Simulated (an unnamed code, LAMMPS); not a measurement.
# How settings change the result for amorphous P2O5 (63 atoms)

Aim: see how far forces, energy, pressure and gap of amorphous P2O5 (63 atoms) move when the settings change, and what each change costs. A setting counts as converged where the r.m.s. difference of forces stays under 1 % of the r.m.s. force.

Method: Kohn-Sham DFT, PBE, PAW (set soft_2), plane waves, in the unnamed code.

### Step 1. Set-up

The cell holds 63 atoms: 18 P and 45 O. Its edges and angles: a = 9.401 Å, b = 9.401 Å, c = 9.401 Å, α = 90.0°, β = 90.0°, γ = 90.0°. 63 atoms (18 P, 45 O) placed at random at 2.37 g/cm³, melted at 5000 K for 10 ps at fixed volume with the Morse and Coulomb pair potential with partial charges (Pedone, Malavasi, Menziani, Cormack and Segre, J. Phys. Chem. B 110, 11780 (2006)). Quenched from 5000 K to 300 K at 10 K/ps and fixed volume, held 10 ps at zero pressure.

Limits known from the start: The quench rate of 10 K/ps is orders of magnitude faster than experiment, which tends to freeze in extra defects. The network of bonds at the start is that of the classical potential that made the cell, and needn't be the one that DFT or experiment would give. Only the Γ point is sampled in the main run, in a cell whose shortest periodic width is 9 Å.

### Step 2. How the cell was made

A classical potential supplies the starting structure, since it reaches far longer times than DFT.

This step: classical MD, Morse and Coulomb pair potential with partial charges (Pedone, Malavasi, Menziani, Cormack and Segre, J. Phys. Chem. B 110, 11780 (2006)) (LAMMPS 22 Jul 2025 - Update 4).

The input, in.lmp:

```
# melt-quench of P18O45
units metal
atom_style charge
boundary p p p
region box block 0 9.6427 0 9.6427 0 9.6427
create_box 2 box
mass 1 30.9738   # P
mass 2 15.9990   # O
create_atoms 1 random 18 73643 NULL overlap 1.5 maxtry 2000
create_atoms 2 random 45 73650 NULL overlap 1.5 maxtry 2000
pair_style hybrid/overlay pedone 5.5 coul/long 8.0
pair_coeff * * coul/long
pair_coeff 1 2 pedone 0.831326 2.585833 1.800790 1   # P-O
pair_coeff 2 2 pedone 0.042395 1.379316 3.618701 22   # O-O
set type 1 charge 3
set type 2 charge -1.2
kspace_style pppm 1.0e-4
neigh_modify delay 0 every 1 check yes
thermo_style custom step time temp pe press density
thermo_modify norm yes
timestep 0.002
thermo 100
min_style cg
minimize 1e-4 1e-4 200 2000
reset_timestep 0
velocity all create 5000 73644 mom yes dist gaussian
fix lim all nve/limit 0.05
fix lan all langevin 5000 5000 0.2 73645 zero yes
thermo 500
run 1000 post no
unfix lim
unfix lan
thermo 833
fix md all nvt temp 5000 5000 0.2
run 5000 post no
unfix md
thermo 23500
fix md all nvt temp 5000 300 0.2
run 235000 post no
unfix md
thermo 1666
fix md all npt temp 300 300 0.2 iso 0 0 2
run 5000 post no
unfix md
write_dump all custom glass.dump id type xs ys zs modify sort id
```

The run is started by

```
$ lmp -in in.lmp -log none -nocite
```

Numbers of over 12 decimals in the logs are rounded to 6 here.

Log:

```text
LAMMPS (22 Jul 2025 - Update 4)
Created orthogonal box = (0 0 0) to (9.6427 9.6427 9.6427)
Created 18 atoms
Created 45 atoms
PPPM initialization ...
  G vector (1/distance) = 0.39348559
  grid = 12 12 12
  estimated relative force accuracy = 4.7426757e-05
   Step          Time           Temp          PotEng         Press         Density
         0   0              0             -0.99619785     521872.31      2.3659652
        95   0.19           0             -22.512317      7844.1227      2.3659652
Minimization stats:
  Stopping criterion = energy tolerance
  Energy initial, next-to-last, final =
[... 16 lines left out ...]
[... 1 line left out ...]
   Step          Time           Temp          PotEng         Press         Density
[... 12 lines left out ...]
   Step          Time           Temp          PotEng         Press         Density
[... 1 line left out ...]
    241570   483.14         291.20526     -22.756515     -34765.467      2.4877235
    243236   486.472        311.21765     -22.775355     -2560.0734      2.5627995
    244902   489.804        302.30067     -22.762826     -3929.6074      2.5550212
    246000   492            310.62434     -22.769743     -3926.4353      2.5530722
```

### Step 3. Plane-wave single point

The first run fixes the reference, at a cutoff of 420 eV.

The input, input.yaml:

```yaml
crystal:
  lattice:
    - [9.40114, 0.0, 0.0]
    - [0.0, 9.40114, 0.0]
    - [0.0, 0.0, 9.40114]
  atoms:
    - { symbol: P, position: [0.04487, 0.36507, 0.62321] }
    - { symbol: P, position: [0.55931, 0.80363, 0.27312] }
    - { symbol: P, position: [0.445, 0.60249, 0.88648] }
    - { symbol: P, position: [0.11171, 0.678, 0.26872] }
    - { symbol: P, position: [0.10506, 0.26129, 0.09243] }
    - { symbol: P, position: [0.65793, 0.37592, 0.83447] }
    - { symbol: P, position: [0.07413, 0.01551, 0.88872] }
    - { symbol: P, position: [0.2939, 0.47601, 0.44856] }
    - { symbol: P, position: [0.14982, 0.69806, 0.93715] }
    - { symbol: P, position: [0.77408, 0.96664, 0.0405] }
    - { symbol: P, position: [0.90222, 0.14409, 0.43577] }
    - { symbol: P, position: [0.54134, 0.9126, 0.80606] }
    - { symbol: P, position: [0.8928, 0.59729, 0.74879] }
    - { symbol: P, position: [0.76246, 0.28412, 0.15231] }
    - { symbol: P, position: [0.13888, 0.91798, 0.47516] }
    - { symbol: P, position: [0.80299, 0.61181, 0.19624] }
    - { symbol: P, position: [0.46546, 0.22475, 0.3108] }
    - { symbol: P, position: [0.61175, 0.01829, 0.50771] }
    - { symbol: O, position: [0.6895, 0.33809, 0.98924] }
    - { symbol: O, position: [0.78733, 0.47597, 0.79392] }
    - { symbol: O, position: [0.02396, 0.63824, 0.84916] }
    - { symbol: O, position: [0.67036, 0.94684, 0.90608] }
    - { symbol: O, position: [0.80338, 0.65771, 0.04324] }
    - { symbol: O, position: [0.37338, 0.56626, 0.54766] }
    - { symbol: O, position: [0.65654, 0.26124, 0.72958] }
    - { symbol: O, position: [0.86357, 0.90594, 0.1659] }
    - { symbol: O, position: [0.91608, 0.98755, 0.93428] }
    - { symbol: O, position: [0.50819, 0.74452, 0.8182] }
    - { symbol: O, position: [0.76568, 0.06742, 0.50185] }
    - { symbol: O, position: [0.12587, 0.81948, 0.33416] }
    - { symbol: O, position: [0.19994, 0.3823, 0.0583] }
    - { symbol: O, position: [0.08584, 0.05117, 0.73451] }
    - { symbol: O, position: [0.38729, 0.3581, 0.37785] }
    - { symbol: O, position: [0.78238, 0.45016, 0.20225] }
    - { symbol: O, position: [0.95069, 0.6268, 0.27437] }
    - { symbol: O, position: [0.57446, 0.95523, 0.65138] }
    - { symbol: O, position: [0.27895, 0.98419, 0.50059] }
    - { symbol: O, position: [0.60142, 0.27378, 0.2315] }
    - { symbol: O, position: [0.94042, 0.2948, 0.07696] }
    - { symbol: O, position: [0.38514, 0.13074, 0.21618] }
    - { symbol: O, position: [0.74179, 0.11673, 0.09426] }
    - { symbol: O, position: [0.52704, 0.14409, 0.44331] }
    - { symbol: O, position: [0.13209, 0.67884, 0.10605] }
    - { symbol: O, position: [0.0223, 0.03041, 0.43579] }
    - { symbol: O, position: [0.61212, 0.89283, 0.14775] }
    - { symbol: O, position: [0.13257, 0.85768, 0.92265] }
    - { symbol: O, position: [0.67937, 0.68608, 0.2788] }
    - { symbol: O, position: [0.94943, 0.26552, 0.53771] }
    - { symbol: O, position: [0.18015, 0.38695, 0.53994] }
    - { symbol: O, position: [0.96453, 0.51122, 0.61964] }
    - { symbol: O, position: [0.10493, 0.80316, 0.58268] }
    - { symbol: O, position: [0.10309, 0.24287, 0.25759] }
    - { symbol: O, position: [0.4908, 0.60598, 0.03722] }
    - { symbol: O, position: [0.59433, 0.89779, 0.40286] }
    - { symbol: O, position: [0.186, 0.55935, 0.34922] }
    - { symbol: O, position: [0.5214, 0.46903, 0.82917] }
    - { symbol: O, position: [0.12237, 0.12622, 0.00146] }
    - { symbol: O, position: [0.84056, 0.21583, 0.3079] }
    - { symbol: O, position: [0.05754, 0.34254, 0.77939] }
    - { symbol: O, position: [0.41349, 0.98228, 0.86497] }
    - { symbol: O, position: [0.41658, 0.74217, 0.28948] }
    - { symbol: O, position: [0.8097, 0.72337, 0.70829] }
    - { symbol: O, position: [0.28268, 0.63021, 0.88159] }
kpoints:
  mp_grid: { grid: [1, 1, 1] }
hamiltonian:
  xc: pbe
scf:
  occupations: { method: gaussian, width: 0.025 }
output:
  forces: true
  stress: true
  populations: true
  dos:
    method: { smearing: { sigma: 0.08 } }
    de: 0.1
    projected: { site_lists: { O: [O], P: [P] } }
  eigenvalues: true
  write_density: true
  write_potential: true
  volumetric_format: npy
  elf: true
```

The run is started by

```
$ dft run input.yaml --threads 4 --pin off --max-ram 8192MiB --backend cpu --events-out ev --progress --plain --runs-dir out
```

Log:

```text
Engine: dft, x86_64-unknown-linux-gnu
Pseudopotentials: kind: paw
Pseudopotential: P, paw, valence charge 5, recommended cutoff 420 eV (normal), P.paw
Pseudopotential: O, paw, valence charge 6, recommended cutoff 420 eV (normal), O.paw
Functional definition: PBE
  parameter kappa = 0.804
  parameter beta = 0.066725
  exchange = pbe_x(kappa = kappa, mu = beta*pi^2/3)
  correlation = pbe_c(beta = beta)
Crystal: 63 atoms, lattice volume = 830.886 Å³
Basis set: ecut = 420 eV, 16279 PW (Γ), exchange–correlation on 128×128×128 points (8 copies of the dense FFT grid, shifted against one another)
Bands: 243, of which v1, the nominal top of the filled ones, is band 180 counted from 1 (179 counted from 0)
Symmetry: 1 space group operations
Space group: P1 (ITA 1), of the structure as read, at distance tolerance 9.4e-5 Å
k-points: 1
Non-local potential: P, projectors of the file, l = 0: 2, l = 1: 2, l = 2: 2
Non-local potential: O, projectors of the file, l = 0: 2, l = 1: 2, l = 2: 1
PAW form: soft (Blöchl's): semilocal exchange-correlation on the pseudo side does not see the compensation charge
PAW one-centre angular grid: P, 110 points (default); XC on 64 Gauss nodes
PAW one-centre angular grid: O, 110 points (default); XC on 64 Gauss nodes
Initial density: superposition of atomic densities (neutral atoms: chi_scale 0, normalization atom), corrected by the library's trained network
Initial wavefunctions: pseudopotential atomic-orbital guess
Functional: x = pbe(κ = 0.804, μ = 0.219515), c = pbe(β = 0.066725)
SCF iter   1: F=—  HF=-39129.920425 eV  |F-HF|=—  |Δ(HF+E_count)|=         —  Δρ=9.55e-3  dr2=1.22e0  ethr=1.77e-3  ⟨swp⟩=7.0  Hψ=1297  notcnv=0  defer=55
preconditioner: auto → Resta (q_TF=auto, 2.373 Å⁻¹)  ε∞=3.2  [insulator: Δε(μ)=1.746 eV  Ē_g=16.545 eV  σ=0.025 eV  W_gap=1.00  n_scr=178 (ndim 8)  ℏωp=24.4 eV  f_vac=0.196  D(μ)=0.00/eV (n_scr^D=0)  ε∞_Penn≈3.2]
SCF iter   2: F=—  HF=-39129.609625 eV  |F-HF|=—  |Δ(HF+E_count)|=   3.11e-1  Δρ=5.25e-3  dr2=2.42e-1  ethr=3.40e-4  ⟨swp⟩=3.0  Hψ=424  notcnv=0  defer=58
SCF iter   3: F=—  HF=-39129.545090 eV  |F-HF|=—  |Δ(HF+E_count)|=   6.45e-2  Δρ=2.03e-3  dr2=8.13e-2  ethr=6.73e-5  ⟨swp⟩=3.0  Hψ=430  notcnv=0  defer=58
SCF iter   4: F=—  HF=-39129.517846 eV  |F-HF|=—  |Δ(HF+E_count)|=   2.72e-2  Δρ=1.09e-3  dr2=8.82e-3  ethr=2.26e-5  ⟨swp⟩=2.0  Hψ=327  notcnv=0  defer=58
SCF iter   5: F=—  HF=-39129.516839 eV  |F-HF|=—  |Δ(HF+E_count)|=   1.01e-3  Δρ=4.96e-4  dr2=2.03e-3  ethr=2.45e-6  ⟨swp⟩=3.0  Hψ=435  notcnv=0  defer=58
SCF iter   6: F=—  HF=-39129.516614 eV  |F-HF|=—  |Δ(HF+E_count)|=   2.25e-4  Δρ=1.77e-4  dr2=2.67e-4  ethr=5.63e-7  ⟨swp⟩=3.0  Hψ=331  notcnv=0  defer=58
SCF iter   7: F=—  HF=-39129.516612 eV  |F-HF|=—  |Δ(HF+E_count)|=   1.90e-6  Δρ=7.88e-5  dr2=4.70e-5  ethr=7.42e-8  ⟨swp⟩=3.0  Hψ=403  notcnv=0  defer=58
SCF iter   8: F=—  HF=-39129.518165 eV  |F-HF|=—  |Δ(HF+E_count)|=   1.55e-3  Δρ=2.41e-5  dr2=6.19e-6  ethr=1.30e-8  ⟨swp⟩=2.0  Hψ=325  notcnv=0  defer=58
SCF iter   9: F=—  HF=-39129.518166 eV  |F-HF|=—  |Δ(HF+E_count)|=   1.20e-6  Δρ=1.11e-5  dr2=9.60e-7  ethr=1.72e-9  ⟨swp⟩=3.0  Hψ=339  notcnv=0  defer=58
SCF iter  10: F=—  HF=-39129.518167 eV  |F-HF|=—  |Δ(HF+E_count)|=   2.13e-7  Δρ=5.52e-6  dr2=2.39e-7  ethr=2.67e-10  ⟨swp⟩=3.0  Hψ=388  notcnv=0  defer=58
SCF iter  11: F=-39129.518167 eV  HF=-39129.518167 eV  |F-HF|=4.53e-9  |Δ(HF+E_count)|=   5.68e-9  Δρ=1.64e-6  dr2=2.14e-8  ethr=2.78e-11  ⟨swp⟩=27.0  Hψ=2597  notcnv=0
SCF 1 converged in 11 iterations: F = -39129.518167 eV  dr2 = 2.14e-8
  greatest PAW one-centre occupation: 0.880 electrons in one spin orbital (limit 2), on the O atom at site 39 (counted from 0), in its partial waves of l = 0
WARN: The input density's exchange-correlation potential varies sharply where the density is thin. Do not read a vacuum level from v_tot or v_xc, or from such a field of the output density. On a cell that repeats whose density bears no net charge and no dipole along the vacuum's axis use v_es (v_loc + v_h of the components); [...]
SCF converged after 11 iterations
Free energy (F): -39129.518167 eV
Harris-Foulkes:  -39129.518167 eV  (|F-HF|=4.53e-9)
Internal energy: -39129.518167 eV  (E = F + TS)
E sigma→0 (E₀):  -39129.518167 eV
Fermi energy:    5.046766 eV
--- Per-component energies (eV) ---
  E_band       = -2070.779557
  E_kinetic    = 9407.946809
  E_local      = -26994.342563  (includes V_loc(G=0)·N_el)
  E_nonlocal   = 2707.948064
  E_hartree    = 9975.720000
  E_xc         = -4448.443545
  E_vxc        = -5359.485054  (∫ρ·V_xc dr)
  E_paw        = -17394.126644  (= ΣΔE_a)
  E_vpaw       = -1784.400670  (= ΣTr[D̂ρ^β])
  E_aug_tail   = 0.114303  (compensation charges beyond the density's cutoff)
  E_ewald      = -12384.334591
  E_smearing   = -0.000000  (= −TS)
  E_closure    = 0.000000  (closes the sum)
  Σ components = -39129.518167   (vs F -39129.518167, Δ=0.00e0)
--- Forces (eV/Å), atoms counted from 1 ---
  atom   1  P      0.20464415     0.77412087     6.23502256
  atom   2  P     -0.59102662    -0.18018058    -5.44315432
  atom   3  P      5.48750056     2.64959349     5.95315612
  atom   4  P     -2.89455833    -0.60898369    -0.53871991
  atom   5  P     -1.51288511     3.06658852     6.92338478
  atom   6  P      2.82500673    -1.64030291     1.05351524
  atom   7  P     -3.33325077     1.72622131    -2.48951062
  atom   8  P      0.84659375     0.24171960     2.56816882
  atom   9  P     -3.63393422     1.15706938     1.02915181
  atom  10  P      3.11787145    -1.39299594     4.46295070
  atom  11  P      1.68800883     0.01756798    -2.02779179
  atom  12  P     -3.49865554     0.00176808     6.27605688
  atom  13  P     -2.21839965     0.60054193    -1.43711929
  atom  14  P      2.21411313    -1.29845757    -3.10195507
[...]
atom  62  O      0.69352724    -0.14033966    -0.06663350
  atom  63  O     -1.32940815    -0.82974585    -2.01606447
  max |Σ_I F_I| component: 1.23e-5 eV/Å
--- Stress (GPa, compression-positive) ---
        1.656252      -0.634960       0.037690
       -0.634956       3.775389       0.993461
        0.037691       0.993460       1.297748
  P = ⅓ Tr σ = 2.2431 GPa (22.431 kbar)
--- Band table (eV) ---
  k-point 0: bands = ["-21.7191", "-21.6486", "-21.1078", "-20.8164", [... 227 levels ...], "12.6512", "12.7307", "12.7744", "12.8856", "12.9110", "12.9157", "13.0201", "13.0976", "13.1066", "13.2180", "13.2664", "13.3973"]
--- Löwdin populations: 63 sites ---
  site symbol       q [e]
     0      P      2.7518
     1      P      2.7679
     2      P      2.7453
[...]
62      O      6.6616
  spilling = 0.018930 (of n_electrons = 360.000000)
```

It took 21 s on 4 threads of AMD EPYC 7571, shared host; peak memory 0.95 GiB; 74 s of CPU time.

The program notes that the exchange-correlation potential is rough where the density is thin.

Numbers from this run:

```
free energy                                      : -39129.5182 eV
free energy per atom                             : -621.1035 eV/atom
SCF cycles                                       : 11
pressure                                         : 2.243 GPa
r.m.s. force component                           : 1.97 eV/Å
longest force                                    : 8.519 eV/Å
Fermi energy                                     : 5.047 eV
gap (highest filled to lowest empty level) : 0.57 eV
spilling of the projection                       : 0.01893
```

The r.m.s. force component of 2.0 eV/Å and the pressure of 2.2 GPa set the scale for the differences below.

### Step 4. Dispersion D4

Semilocal functionals miss long-range dispersion, so a term for it is added. Such a term doesn't depend on the density, so the levels stay.

This step: Kohn-Sham DFT, PBE+D4, PAW (set soft_2), plane waves (unnamed code).

input.yaml, the sections that differ from step 3:

```yaml
hamiltonian:
  xc: pbe
  dispersion: d4
output:
  forces: true
  stress: true
  populations: true
  dos:
    method: { smearing: { sigma: 0.1 } }
    de: 0.1
    projected: { site_lists: { O: [O], P: [P] } }
  eigenvalues: true
# crystal, kpoints, scf: as in step 3
```

Log:

```text
[...]
Crystal: 63 atoms, lattice volume = 830.886 Å³
Basis set: ecut = 420 eV, 16279 PW (Γ), exchange–correlation on 128×128×128 points (8 copies of the dense FFT grid, shifted against one another)
Bands: 243, of which v1, the nominal top of the filled ones, is band 180 counted from 1 (179 counted from 0)
Symmetry: 1 space group operations
[...]
k-points: 1
[...]
SCF iter   1: F=—  HF=-39139.725488 eV  |F-HF|=—  |Δ(HF+E_count)|=         —  Δρ=9.55e-3  dr2=1.22e0  ethr=1.77e-3  ⟨swp⟩=7.0  Hψ=1297  notcnv=0  defer=55
[...]
SCF iter  10: F=—  HF=-39139.323230 eV  |F-HF|=—  |Δ(HF+E_count)|=   2.13e-7  Δρ=5.52e-6  dr2=2.39e-7  ethr=2.67e-10  ⟨swp⟩=3.0  Hψ=388  notcnv=0  defer=58
SCF iter  11: F=-39139.323230 eV  HF=-39139.323230 eV  |F-HF|=4.54e-9  |Δ(HF+E_count)|=   5.57e-9  Δρ=1.64e-6  dr2=2.14e-8  ethr=2.78e-11  ⟨swp⟩=20.0  Hψ=1651  notcnv=0
SCF 1 converged in 11 iterations: F = -39139.323230 eV  dr2 = 2.14e-8
[...]
SCF converged after 11 iterations
Free energy (F): -39139.323230 eV
[...]
Internal energy: -39139.323230 eV  (E = F + TS)
E sigma→0 (E₀):  -39139.323230 eV
Fermi energy:    5.046766 eV
[...]
Σ components = -39139.323230   (vs F -39139.323230, Δ=0.00e0)
--- Forces (eV/Å), atoms counted from 1 ---
  atom   1  P      0.19579025     0.77321602     6.22822805
  atom   2  P     -0.58865151    -0.15551768    -5.46387889
  atom   3  P      5.50246973     2.67068099     5.98232997
  atom   4  P     -2.90953822    -0.62588381    -0.55520821
[...]
atom  63  O     -1.33954802    -0.82594112    -2.01928678
  max |Σ_I F_I| component: 1.12e-5 eV/Å
--- Stress (GPa, compression-positive) ---
       -0.331107      -0.646075       0.045041
       -0.646071       1.739879       0.993277
        0.045042       0.993276      -0.712836
  P = ⅓ Tr σ = 0.2320 GPa (2.320 kbar)
--- Band table (eV) ---
[...]
--- Löwdin populations: 63 sites ---
  site symbol       q [e]
     0      P      2.7518
     1      P      2.7679
     2      P      2.7453
[...]
62      O      6.6616
  spilling = 0.018930 (of n_electrons = 360.000000)
```

Wall time 20 s (4 threads); peak memory 0.95 GiB.

Forces differ from the reference by 13 meV/Å r.m.s., 0.68 % of their size; the pressure by -2.0 GPa.

[end of part 1 of 3]

[Logs are printed without paths, hosts, clocks, repeated set-up lines and the standing remarks that a program may print on its own settings, such as how far it seeks lower states.]

[Hosts, paths, dates, database ids (printed as entryN), source tags and the programs' standing remarks are cut or masked in the printed files.]
